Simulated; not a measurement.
**Si3N4 (P6_3/m): V_N (site 2), q = +3**

Wanted: the geometry of V_N (site 2) at charge +3 in Si3N4 (P6_3/m), and the states that it brings. We take a cell of 126 host atoms with 1 N taken out.

Calculated with an electronic-structure code; plane-wave PAW DFT, PBEsol; relaxation and single points of a defect supercell at fixed charge in a uniform background.

### 1. Set-up

The cell holds 125 atoms: 54 Si and 71 N. Its edges and angles: a = 13.206 Å, b = 13.206 Å, c = 8.731 Å, α = 90.0°, β = 90.0°, γ = 120.0°. It derives from Si3N4 (space group P6_3/m). Nearest the centre at fractional (0.333, 0.333, 0.583): Si52 at 1.73 Å, Si56 at 1.73 Å, Si44 at 1.73 Å, N75 at 2.78 Å, N66 at 2.78 Å, N82 at 2.78 Å, N78 at 2.85 Å, N120 at 2.85 Å. The cell carries charge +3.

The host's dielectric constants go in as inputs: (4.29, 4.29, 4.37) for the electrons alone, (8.29, 8.29, 8.25) with the ions, from a response run on this crystal (DFPT, PBEsol) at that run's own cell.

The cell's shortest repeat is 8.7 Å.

The run is spin-polarised, with the moment locked to 2 μB.

### 2. Relaxing the atoms, PBEsol

Random displacements of about 0.05 Å break the site symmetry at the start, so that the relaxation can reach a distorted minimum if there is one. Forces are taken at one point at (¼, ¼, ¼). The cell holds 3 electrons fewer than the neutral one, with a uniform background that keeps it neutral on the whole. The moment is locked at 2 μB to get this spin state; other moments, where tried, are runs of their own.

File qp3_M2.relax/input.yaml:

```yaml
crystal:
  lattice:
    - [11.43668588, 6.60297367, 0.0]
    - [-11.43668588, 6.60297367, 0.0]
    - [0.0, 0.0, 2.91025578]
  atoms:
    - { symbol: Si, position: [0.01950046, 0.80655545, 0.75] }
    - { symbol: Si, position: [0.3528338, 0.47322211, 0.75] }
    - { symbol: Si, position: [0.68616713, 0.13988878, 0.75] }
    - { symbol: Si, position: [0.21294502, 0.01950046, 0.25] }
    - { symbol: Si, position: [0.54627835, 0.68616713, 0.25] }
    - { symbol: Si, position: [0.87961168, 0.3528338, 0.25] }
    - { symbol: Si, position: [0.13988878, 0.45372165, 0.25] }
    - { symbol: Si, position: [0.47322211, 0.12038832, 0.25] }
    - { symbol: Si, position: [0.80655545, 0.78705498, 0.25] }
    - { symbol: Si, position: [0.19344455, 0.21294502, 0.75] }
    - { symbol: Si, position: [0.52677789, 0.87961168, 0.75] }
    - { symbol: Si, position: [0.86011122, 0.54627835, 0.75] }
    - { symbol: Si, position: [0.12038832, 0.6471662, 0.75] }
    - { symbol: Si, position: [0.45372165, 0.31383287, 0.75] }
    - { symbol: Si, position: [0.78705498, 0.98049954, 0.75] }
    - { symbol: Si, position: [0.31383287, 0.86011122, 0.25] }
    - { symbol: Si, position: [0.6471662, 0.52677789, 0.25] }
    - { symbol: Si, position: [0.98049954, 0.19344455, 0.25] }
    - { symbol: "N", position: [0.0, 0.66666667, 0.75] }
    - { symbol: "N", position: [0.33333333, 0.33333333, 0.75] }
    - { symbol: "N", position: [0.66666667, 0.0, 0.75] }
    - { symbol: "N", position: [0.0, 0.33333333, 0.25] }
    - { symbol: "N", position: [0.33333333, 0.0, 0.25] }
    - { symbol: "N", position: [0.66666667, 0.66666667, 0.25] }
    - { symbol: "N", position: [0.21345843, 0.45653274, 0.75] }
    - { symbol: "N", position: [0.54679176, 0.12319941, 0.75] }
    - { symbol: "N", position: [0.8801251, 0.78986608, 0.75] }
    - { symbol: "N", position: [0.09025902, 0.8801251, 0.25] }
    - { symbol: "N", position: [0.42359235, 0.54679176, 0.25] }
    - { symbol: "N", position: [0.75692569, 0.21345843, 0.25] }
    - { symbol: "N", position: [0.12319941, 0.57640765, 0.25] }
    - { symbol: "N", position: [0.45653274, 0.24307431, 0.25] }
    - { symbol: "N", position: [0.78986608, 0.90974098, 0.25] }
    - { symbol: "N", position: [0.21013392, 0.09025902, 0.75] }
    - { symbol: "N", position: [0.54346726, 0.75692569, 0.75] }
    - { symbol: "N", position: [0.87680059, 0.42359235, 0.75] }
    - { symbol: "N", position: [0.1198749, 0.21013392, 0.25] }
    - { symbol: "N", position: [0.45320824, 0.87680059, 0.25] }
    - { symbol: "N", position: [0.78654157, 0.54346726, 0.25] }
    - { symbol: "N", position: [0.24307431, 0.78654157, 0.75] }
    - { symbol: "N", position: [0.57640765, 0.45320824, 0.75] }
    - { symbol: "N", position: [0.90974098, 0.1198749, 0.75] }
  supercell: [1, 1, 3]
  defects: [{ vacancy: 61 }]
total_charge: 3
basis:
  ecutwfc: 420
  xc_grid: 2
hamiltonian:
  xc: pbesol
  pseudopotentials: { kind: paw, paw: { folder: soft_1 }, xc_functional: pbe }
kpoints:
  mp_grid: { grid: [1, 1, 1], shift: [0.25, 0.25, 0.25] }
magnetization:
  spin_polarized: true
  initial_magnetization: 2
  spin_locking: { lock_magnetization: hard }
scf:
  occupations: { method: fixed }
  max_iter: 100
output:
  forces: true
  charged_corrections: { epsilon: [4.29, 4.29, 4.37], static_epsilon: [8.29, 8.29, 8.25] }
relax:
  f_tol: 0.02
  max_steps: 80
  random_displacement: { amplitude: 0.05, seed: 9981 }
checkpoint:
  write: "../qp3_M2.relax.run"
  compress: false
  write_wavefunctions: true
  write_every: 100000
```

On the command line:

```sh
> dft run input.yaml --threads 8 --pin off --max-ram 22609MiB --backend cpu --events-out ev --progress --plain --runs-dir out
```

Numbers of over 12 decimals in the logs are rounded to 6 here.

Log:

```text
[... repeated set-up lines and file paths are left out, and long positions are rounded to six places ...]
Engine: dft, aarch64-unknown-linux-gnu
Pseudopotentials: kind: paw
Pseudopotential: Si, paw, valence charge 4, recommended cutoff 420 eV (normal), soft_1/Si.paw
Pseudopotential: N, paw, valence charge 5, recommended cutoff 420 eV (normal), soft_1/N.paw
Functional definition: PBEsol
  exchange = pbesol_x
  correlation = pbesol_c
Crystal: 125 atoms, lattice volume = 1318.628 Å³
Basis set: ecut = 420 eV, 25805 PW (Γ), exchange–correlation on 180×180×120 points (8 copies of the dense FFT grid, shifted against one another)
Bands: 410, of which v1, the nominal top of the filled ones, is band 284 counted from 1 (283 counted from 0)
Symmetry: 1 space group operations
k-points: 1
Non-local potential: Si, projectors of the file, l = 0: 2, l = 1: 2, l = 2: 1
Non-local potential: N, projectors of the file, l = 0: 2, l = 1: 2, l = 2: 1
PAW form: soft (Blöchl's): semilocal exchange-correlation on the pseudo side does not see the compensation charge
PAW frozen core: Si, regenerated for the run's functional, and the local potential with it (the file was generated under x = pbe(κ = 0.804, μ = 0.219515), c = pbe(β = 0.066725))
PAW frozen core: N, regenerated for the run's functional, and the local potential with it (the file was generated under x = pbe(κ = 0.804, μ = 0.219515), c = pbe(β = 0.066725))
PAW one-centre angular grid: Si, 110 points (default); XC on 64 Gauss nodes
PAW one-centre angular grid: N, 110 points (default); XC on 64 Gauss nodes
Initial density: superposition of atomic densities (chi_scale 0.1, normalization cell, long waves kept (reshape's long-wave potential 0.19 eV rms))
Starting moments: Σ|m| = 2 μB on 125 of 125 sites
Initial wavefunctions: pseudopotential atomic-orbital guess
Functional: x = pbesol(κ = 0.804, μ = 0.123457), c = pbesol(β = 0.046)
SCF iter   1: F=—  HF=-60703.067264 eV  |F-HF|=—  |Δ(HF+E_count)|=         —  Δρ=7.62e-2 (↑7.62e-2 ↓7.59e-2)  dr2=3.27e2  dr2_m=1.33e-1  M=2.000 μB ∫|m|=2.014 μB  β_m=0.30  ethr=3.10e-3  ⟨swp⟩=6.0  Hψ=3252  notcnv=0  defer=246
preconditioner: auto → Resta (q_TF=auto, 2.371 Å⁻¹)  ε∞=3.5  [insulator: Δε(μ)=0.027 eV  Ē_g=15.275 eV  n_scr=282 (ndim 8)  ℏωp=24.4 eV  f_vac=0.009  ε∞_Penn≈3.5]
spin=Collinear: Resta preconditioning applied to the charge; magnetization (m = ρ↑ − ρ↓) channel mixes plain (no charge-response kernel on spin).
SCF iter   2: F=—  HF=-60624.679625 eV  |F-HF|=—  |Δ(HF+E_count)|=    7.84e1  Δρ=3.84e-2 (↑3.84e-2 ↓3.78e-2)  dr2=7.88e1  dr2_m=1.05e-1  M=2.000 μB ∫|m|=2.038 μB  β_m=0.43  ethr=3.10e-3  ⟨swp⟩=3.0  Hψ=1417  notcnv=0  defer=248
SCF iter   3: F=—  HF=-60603.400037 eV  |F-HF|=—  |Δ(HF+E_count)|=    2.13e1  Δρ=1.87e-2 (↑1.47e-2 ↓1.87e-2)  dr2=1.23e1  dr2_m=3.08e-1  M=2.000 μB ∫|m|=2.202 μB  β_m=0.52  ethr=3.10e-3  ⟨swp⟩=3.0  Hψ=1153  notcnv=0  defer=248
SCF iter   4: F=—  HF=-60602.307519 eV  |F-HF|=—  |Δ(HF+E_count)|=    1.09e0  Δρ=1.13e-2 (↑7.96e-3 ↓1.13e-2)  dr2=5.55e0  dr2_m=1.24e-1  M=2.000 μB ∫|m|=2.169 μB  β_m=0.53  ethr=2.16e-3  ⟨swp⟩=2.0  Hψ=909  notcnv=0  defer=248
SCF iter   5: F=—  HF=-60601.644804 eV  |F-HF|=—  |Δ(HF+E_count)|=   6.63e-1  Δρ=5.03e-3 (↑1.92e-3 ↓5.03e-3)  dr2=1.02e0  dr2_m=5.86e-2  M=2.000 μB ∫|m|=2.160 μB  β_m=0.59  ethr=9.77e-4  ⟨swp⟩=3.0  Hψ=1044  notcnv=0  defer=248
SCF iter   6: F=—  HF=-60601.609841 eV  |F-HF|=—  |Δ(HF+E_count)|=   3.50e-2  Δρ=3.93e-3 (↑1.39e-3 ↓3.93e-3)  dr2=5.59e-1  dr2_m=3.06e-2  M=2.000 μB ∫|m|=2.153 μB  β_m=0.48  ethr=1.80e-4  ⟨swp⟩=2.5  Hψ=1023  notcnv=0  defer=248
SCF iter   7: F=—  HF=-60601.594267 eV  |F-HF|=—  |Δ(HF+E_count)|=   1.56e-2  Δρ=2.29e-3 (↑6.88e-4 ↓2.29e-3)  dr2=1.77e-1  dr2_m=1.42e-2  M=2.000 μB ∫|m|=2.144 μB  β_m=0.49  ethr=9.84e-5  ⟨swp⟩=3.0  Hψ=1066  notcnv=0  defer=248
SCF iter   8: F=—  HF=-60601.595968 eV  |F-HF|=—  |Δ(HF+E_count)|=   1.70e-3  Δρ=1.01e-3 (↑4.12e-4 ↓1.01e-3)  dr2=4.07e-2  dr2_m=2.54e-3  M=2.000 μB ∫|m|=2.146 μB  β_m=0.52  ethr=3.11e-5  ⟨swp⟩=2.0  Hψ=717  notcnv=0  defer=248
SCF iter   9: F=—  HF=-60601.602416 eV  |F-HF|=—  |Δ(HF+E_count)|=   6.45e-3  Δρ=7.53e-4 (↑2.60e-4 ↓7.53e-4)  dr2=2.38e-2  dr2_m=1.31e-3  M=2.000 μB ∫|m|=2.150 μB  β_m=0.45  ethr=7.17e-6  ⟨swp⟩=2.0  Hψ=1011  notcnv=0  defer=248
SCF iter  10: F=—  HF=-60601.604838 eV  |F-HF|=—  |Δ(HF+E_count)|=   2.42e-3  Δρ=9.08e-4 (↑1.46e-4 ↓9.08e-4)  dr2=3.67e-2  dr2_m=2.35e-3  M=2.000 μB ∫|m|=2.153 μB  β_m=0.40  ethr=4.19e-6  ⟨swp⟩=2.0  Hψ=854  notcnv=0  defer=246
SCF iter  11: F=—  HF=-60601.605142 eV  |F-HF|=—  |Δ(HF+E_count)|=   3.04e-4  Δρ=5.02e-4 (↑8.18e-5 ↓5.02e-4)  dr2=8.59e-3  dr2_m=7.26e-4  M=2.000 μB ∫|m|=2.156 μB  β_m=0.47  ethr=4.19e-6  ⟨swp⟩=1.0  Hψ=577  notcnv=0  defer=245
SCF iter  12: F=—  HF=-60601.605091 eV  |F-HF|=—  |Δ(HF+E_count)|=   5.04e-5  Δρ=1.55e-4 (↑6.05e-5 ↓1.55e-4)  dr2=8.78e-4  dr2_m=5.32e-5  M=2.000 μB ∫|m|=2.155 μB  β_m=0.47  ethr=1.51e-6  ⟨swp⟩=1.0  Hψ=697  notcnv=0  defer=245
SCF iter  13: F=—  HF=-60601.605379 eV  |F-HF|=—  |Δ(HF+E_count)|=   2.87e-4  Δρ=7.83e-5 (↑3.01e-5 ↓7.83e-5)  dr2=2.30e-4  dr2_m=1.34e-5  M=2.000 μB ∫|m|=2.156 μB  β_m=0.46  ethr=1.55e-7  ⟨swp⟩=2.0  Hψ=692  notcnv=0  defer=245
SCF iter  14: F=—  HF=-60601.605516 eV  |F-HF|=—  |Δ(HF+E_count)|=   1.37e-4  Δρ=3.62e-5 (↑1.74e-5 ↓3.62e-5)  dr2=5.37e-5  dr2_m=3.18e-6  M=2.000 μB ∫|m|=2.156 μB  β_m=0.44  ethr=4.04e-8  ⟨swp⟩=2.0  Hψ=875  notcnv=0  defer=245
SCF iter  15: F=—  HF=-60601.605549 eV  |F-HF|=—  |Δ(HF+E_count)|=   3.27e-5  Δρ=2.10e-5 (↑1.05e-5 ↓2.10e-5)  dr2=1.48e-5  dr2_m=1.30e-6  M=2.000 μB ∫|m|=2.156 μB  β_m=0.49  ethr=9.46e-9  ⟨swp⟩=2.0  Hψ=957  notcnv=0  defer=245
SCF iter  16: F=—  HF=-60601.605558 eV  |F-HF|=—  |Δ(HF+E_count)|=   9.38e-6  Δρ=1.39e-5 (↑4.30e-6 ↓1.39e-5)  dr2=4.27e-6  dr2_m=6.02e-7  M=2.000 μB ∫|m|=2.156 μB  β_m=0.46  ethr=1.76e-9  ⟨swp⟩=3.0  Hψ=1858  notcnv=0
SCF iter  17: F=-60601.605559 eV  HF=-60601.605559 eV  |F-HF|=1.12e-8  |Δ(HF+E_count)|=   7.40e-7  Δρ=2.24e-6 (↑2.24e-6 ↓2.11e-6)  dr2=1.68e-7  dr2_m=1.15e-8  M=2.000 μB ∫|m|=2.156 μB  ethr=7.52e-10  ⟨swp⟩=3.0  Hψ=1592  notcnv=0
SCF 1 converged in 17 iterations: F = -60601.605559 eV  dr2 = 1.68e-7
  greatest PAW one-centre occupation: 0.796 electrons in one spin orbital (limit 2), on the N atom at site 20 (counted from 0), in its partial waves of l = 0
relax step   1: F+E_penalty+E_count = -60601.60555884 eV  Δ(F+E_penalty+E_count) = +0.000e0 eV  max|allowed force component| = 3.437e0 eV/Å  Δτ_max = 0.0000 Å  (17 SCF iters, dr2 threshold 1.00e-5 eV, accepted)
[...]
relax step   4: F+E_penalty+E_count = -60606.37020038 eV  Δ(F+E_penalty+E_count) = -1.344e-2 eV  max|allowed force component| = 6.432e-2 eV/Å  Δτ_max = 0.0247 Å  (10 SCF iters, dr2 threshold 2.36e-6 eV, accepted)
relax step   5: F+E_penalty+E_count = -60606.37280130 eV  Δ(F+E_penalty+E_count) = -2.601e-3 eV  max|allowed force component| = 5.509e-2 eV/Å  Δτ_max = 0.0202 Å  (11 SCF iters, accepted)
relax step   6: F+E_penalty+E_count = -60606.37362880 eV  Δ(F+E_penalty+E_count) = -8.275e-4 eV  max|allowed force component| = 3.199e-2 eV/Å  Δτ_max = 0.0118 Å  (11 SCF iters, accepted)
relax step   7: F+E_penalty+E_count = -60606.37406674 eV  Δ(F+E_penalty+E_count) = -4.379e-4 eV  max|allowed force component| = 2.090e-2 eV/Å  Δτ_max = 0.0039 Å  (10 SCF iters, accepted)
SCF iter   1: F=—  HF=-60606.374703 eV  |F-HF|=—  |Δ(HF+E_count)|=         —  Δρ=4.41e-5 (↑4.06e-5 ↓4.41e-5)  dr2=7.66e-5  dr2_m=6.33e-7  M=2.000 μB ∫|m|=2.157 μB  β_m=0.30  ethr=1.02e-7  ⟨swp⟩=4.0  Hψ=1564  notcnv=0  defer=248
SCF iter   2: F=—  HF=-60606.374210 eV  |F-HF|=—  |Δ(HF+E_count)|=   4.92e-4  Δρ=2.68e-5 (↑2.62e-5 ↓2.68e-5)  dr2=3.01e-5  dr2_m=1.87e-7  M=2.000 μB ∫|m|=2.157 μB  β_m=0.49  ethr=1.35e-8  ⟨swp⟩=1.0  Hψ=836  notcnv=0  defer=242
SCF iter   3: F=—  HF=-60606.374204 eV  |F-HF|=—  |Δ(HF+E_count)|=   6.73e-6  Δρ=2.53e-5 (↑9.82e-6 ↓2.53e-5)  dr2=3.00e-5  dr2_m=1.37e-6  M=2.000 μB ∫|m|=2.157 μB  β_m=0.44  ethr=5.30e-9  ⟨swp⟩=2.0  Hψ=918  notcnv=0  defer=242
SCF iter   4: F=—  HF=-60606.374202 eV  |F-HF|=—  |Δ(HF+E_count)|=   2.00e-6  Δρ=1.34e-5 (↑5.38e-6 ↓1.34e-5)  dr2=8.67e-6  dr2_m=4.07e-7  M=2.000 μB ∫|m|=2.157 μB  β_m=0.43  ethr=5.29e-9  ⟨swp⟩=1.5  Hψ=584  notcnv=0  defer=242
SCF iter   5: F=—  HF=-60606.374201 eV  |F-HF|=—  |Δ(HF+E_count)|=   3.96e-7  Δρ=7.96e-6 (↑2.98e-6 ↓7.96e-6)  dr2=3.19e-6  dr2_m=1.30e-7  M=2.000 μB ∫|m|=2.157 μB  β_m=0.36  ethr=1.53e-9  ⟨swp⟩=2.0  Hψ=810  notcnv=0  defer=242
SCF iter   6: F=—  HF=-60606.374201 eV  |F-HF|=—  |Δ(HF+E_count)|=   2.17e-7  Δρ=2.10e-6 (↑1.52e-6 ↓2.10e-6)  dr2=2.17e-7  dr2_m=5.16e-9  M=2.000 μB ∫|m|=2.157 μB  β_m=0.56  ethr=5.61e-10  ⟨swp⟩=1.0  Hψ=578  notcnv=0  defer=242
SCF iter   7: F=—  HF=-60606.374201 eV  |F-HF|=—  |Δ(HF+E_count)|=   1.03e-8  Δρ=1.77e-6 (↑7.14e-7 ↓1.77e-6)  dr2=1.42e-7  dr2_m=6.17e-9  M=2.000 μB ∫|m|=2.157 μB  β_m=0.47  ethr=1.76e-11  ⟨swp⟩=3.0  Hψ=1963  notcnv=0
SCF iter   8: F=-60606.374201 eV  HF=-60606.374201 eV  |F-HF|=5.12e-9  |Δ(HF+E_count)|=   6.74e-9  Δρ=5.13e-7 (↑3.40e-7 ↓5.13e-7)  dr2=1.14e-8  dr2_m=4.86e-10  M=2.000 μB ∫|m|=2.157 μB  ethr=1.76e-11  ⟨swp⟩=3.0  Hψ=1806  notcnv=0
SCF 8 converged in 8 iterations: F = -60606.374201 eV  dr2 = 1.14e-8
relax step   8: F+E_penalty+E_count = -60606.37420108 eV  Δ(F+E_penalty+E_count) = -1.343e-4 eV  max|allowed force component| = 2.773e-3 eV/Å  Δτ_max = 0.0008 Å  (8 SCF iters, accepted)
NSCF: frozen V_eff on 1 k-points
the band table was solved once a step of the walk had ended and its energy, with any forces and stress, was formed, with the checks that follow a solve (4416 applications of the Hamiltonian). They found nothing against the state; [...]
SCF converged after 8 iterations
Stability checked in part: among states of this total moment the steps that led to this state did not find it unstable. No probe was made; neither looks for a lower state of another moment (fixed_total_moment; see scf.lower_state_search)
Magnetization: 2.0000 μB (285.0000 up, 283.0000 down)
Absolute magnetization: 2.1594 μB (∫|ρ↑−ρ↓|, with the PAW one-centre terms)
Spin contamination: 0.0010 ħ² per cell (⟨S²⟩ above its minimum at these occupations)
Per-site moments (μB) at R_I (Å): [(-0.000344491, 0.716954), (-0.000173822, 0.714937), (-0.000349319, 0.716765), [... 122 left out ...]
Free energy (F): -60606.374201 eV
Harris-Foulkes:  -60606.374201 eV  (|F-HF|=5.12e-9)
Internal energy: -60606.374201 eV  (E = F + TS)
E sigma→0 (E₀):  -60606.374201 eV
Fermi energy:    7.731606 (↑ 7.730066, ↓ 7.731606) eV
--- Per-component energies (eV) ---
  E_band       = 417.713706
  E_kinetic    = 11748.754043
  E_local      = -18154.175372  (includes V_loc(G=0)·N_el)
  E_nonlocal   = 3628.503471
  E_hartree    = 6386.038573
  E_xc         = -7276.069303
  E_vxc        = -8006.086563  (∫ρ·V_xc dr)
  E_paw        = -35665.807327  (= ΣΔE_a)
  E_vpaw       = -1571.422229  (= ΣTr[D̂ρ^β])
  E_aug_tail   = 0.063444  (compensation charges beyond the density's cutoff)
  E_ewald      = -21277.381023
  E_core_change = 3.699294  (= ΣΔE_core)
  E_smearing   = -0.000000  (= −TS)
  E_closure    = -0.000000  (closes the sum)
  E_deformation_potential = 48.584829  (in the stress; not in F)
  Σ components = -60606.374201   (vs F -60606.374201, Δ=0.00e0)
--- Forces (eV/Å), atoms counted from 1 ---
  atom   1  Si     0.00072515    -0.00039391    -0.00007843
  atom   2  Si     0.00099390    -0.00131308     0.00016526
  [... 41 atoms left out ...]
  atom  44  Si     0.00020593    -0.00089839    -0.00052218
  [... 7 atoms left out ...]
  atom  52  Si    -0.00033986     0.00058653     0.00033708
  [... 3 atoms left out ...]
  atom  56  Si    -0.00262507    -0.00015999     0.00061129
  [... 9 atoms left out ...]
  atom  66  N      0.00048683    -0.00044652    -0.00007463
  [... 3 atoms left out ...]
  atom  70  N     -0.00044057    -0.00092601    -0.00064960
  [... 4 atoms left out ...]
  atom  75  N      0.00008801    -0.00058313    -0.00009632
  [... 2 atoms left out ...]
  atom  78  N     -0.00117826    -0.00009202     0.00037083
  [... 3 atoms left out ...]
  atom  82  N     -0.00019913     0.00186368     0.00009288
  [... 29 atoms left out ...]
  atom 112  N     -0.00027683    -0.00111183     0.00076751
  [... 7 atoms left out ...]
  atom 120  N     -0.00098022    -0.00000665    -0.00049458
  [... 5 atoms left out ...]
  max |Σ_I F_I| component: 2.15e-5 eV/Å
--- Charged-cell corrections in eV (Makov–Payne, q = +3.000 e, ε = [8.290, 8.290, 8.250]) ---
  F (periodic)     = -60606.374201  (uncorrected; the corrections below are reported, never added to it)
  E_corr1          = +1.964605  (monopole, q²α_M/2ε̄L, of the cell on which ε is isotropic)
  F Makov-Payne    = -60604.409596  (F + E_corr1; no measured alignment; for a localised charge, not one spread in a band: unchecked)
  no potential alignment in this run, which stands beside a crystal: run the host's input off dft write-host-input, and read the two finished runs by dft place-levels (neither reads a slab, a wire or a sheet, whose cell leaves a vacuum)
--- Band table (eV) ---
  k-point 0 ↑: bands = ["-9.8866", "-9.7259", "-9.7070", "-9.2557", [... 402 left out ...] "17.0419", "17.0587", "17.0962", "17.1031"]
  k-point 0 ↓: bands = ["-9.8626", "-9.7033", "-9.6800", "-9.2309", [... 402 left out ...] "17.0535", "17.0721", "17.1076", "17.1146"]
--- Relaxed structure (8 steps of the walk, 8 accepted, 0 SCFs on fresh bases) ---
  F+E_penalty+E_count = -60606.37420108 eV   max|allowed force component| = 2.773e-3 eV/Å
  atoms:
    - { symbol: Si, position: [0.018838, 0.806636, 0.250819] }
    - { symbol: Si, position: [0.351531, 0.472640, 0.249967] }
    [... 41 atoms left out ...]
    - { symbol: Si, position: [0.352554, 0.471757, 0.583804] }
    [... 7 atoms left out ...]
    - { symbol: Si, position: [0.194816, 0.214875, 0.583730] }
    [... 3 atoms left out ...]
    - { symbol: Si, position: [0.451831, 0.313243, 0.583703] }
    [... 9 atoms left out ...]
    - { symbol: N, position: [0.213392, 0.453578, 0.583793] }
    [... 3 atoms left out ...]
    - { symbol: N, position: [0.423070, 0.543289, 0.417832] }
    [... 4 atoms left out ...]
    - { symbol: N, position: [0.212328, 0.093404, 0.583711] }
    [... 2 atoms left out ...]
    - { symbol: N, position: [0.122938, 0.213558, 0.417791] }
    [... 3 atoms left out ...]
    - { symbol: N, position: [0.572807, 0.452419, 0.583734] }
    [... 29 atoms left out ...]
    - { symbol: N, position: [0.423053, 0.543299, 0.749768] }
    [... 7 atoms left out ...]
    - { symbol: N, position: [0.122964, 0.213590, 0.749692] }
    [... 5 atoms left out ...]
```

Elapsed: 5.7 min, on 8 threads of Arm Neoverse V2, shared host; peak memory 5.5 GiB.

Relaxation path:

```csv
step,energy less that of the first step (eV),largest force component (eV/Å)
1,0.0000,3.4373
2,-2.9114,2.1538
3,-4.7512,0.1944
4,-4.7646,0.0643
5,-4.7672,0.0551
6,-4.7681,0.0320
7,-4.7685,0.0209
8,-4.7686,0.0028
```

The atoms that moved most (Å, from the sites as typed, ahead of the random displacement, the mean shift of all atoms taken out):

```
atom      dx      dy      dz  length
 N20   0.001   0.002   0.049   0.049
N103   0.001   0.001  -0.049   0.049
N120  -0.001   0.047  -0.006   0.048
 N78  -0.001   0.047   0.006   0.047
 N70   0.037  -0.023   0.007   0.044
N112   0.037  -0.023  -0.006   0.043
 N73  -0.036  -0.022   0.005   0.042
N115  -0.036  -0.021  -0.006   0.042
```

The largest force component ends at 0.0028 eV/Å, within the tolerance of 0.02 eV/Å. The energy fell by 4.77 eV, counted from the randomly displaced start.

Neighbours of the ideal centre at the end:

```csv
atom,distance (Å)
Si52,1.712
Si56,1.713
Si44,1.715
N82,2.739
N75,2.744
N66,2.747
N70,2.810
N73,2.811
N78,2.814
N112,2.814
N115,2.814
N120,2.817
N20,2.858
N103,2.865
```

[end of part 1 of 2]

[Logs are printed without paths, hosts, clocks, repeated set-up lines and the standing remarks that a program may print on its own settings, such as how far it seeks lower states.]

[Hosts, paths, dates, database ids (printed as entryN), source tags and the programs' standing remarks are cut or masked in the printed files.]

[A defect's name tells the site on which it was built; relaxed atoms can leave that site.]

[For some hosts the program warned that the k-mesh of the response run may be too coarse for force constants and the static dielectric constant; such warnings are not shown here.]
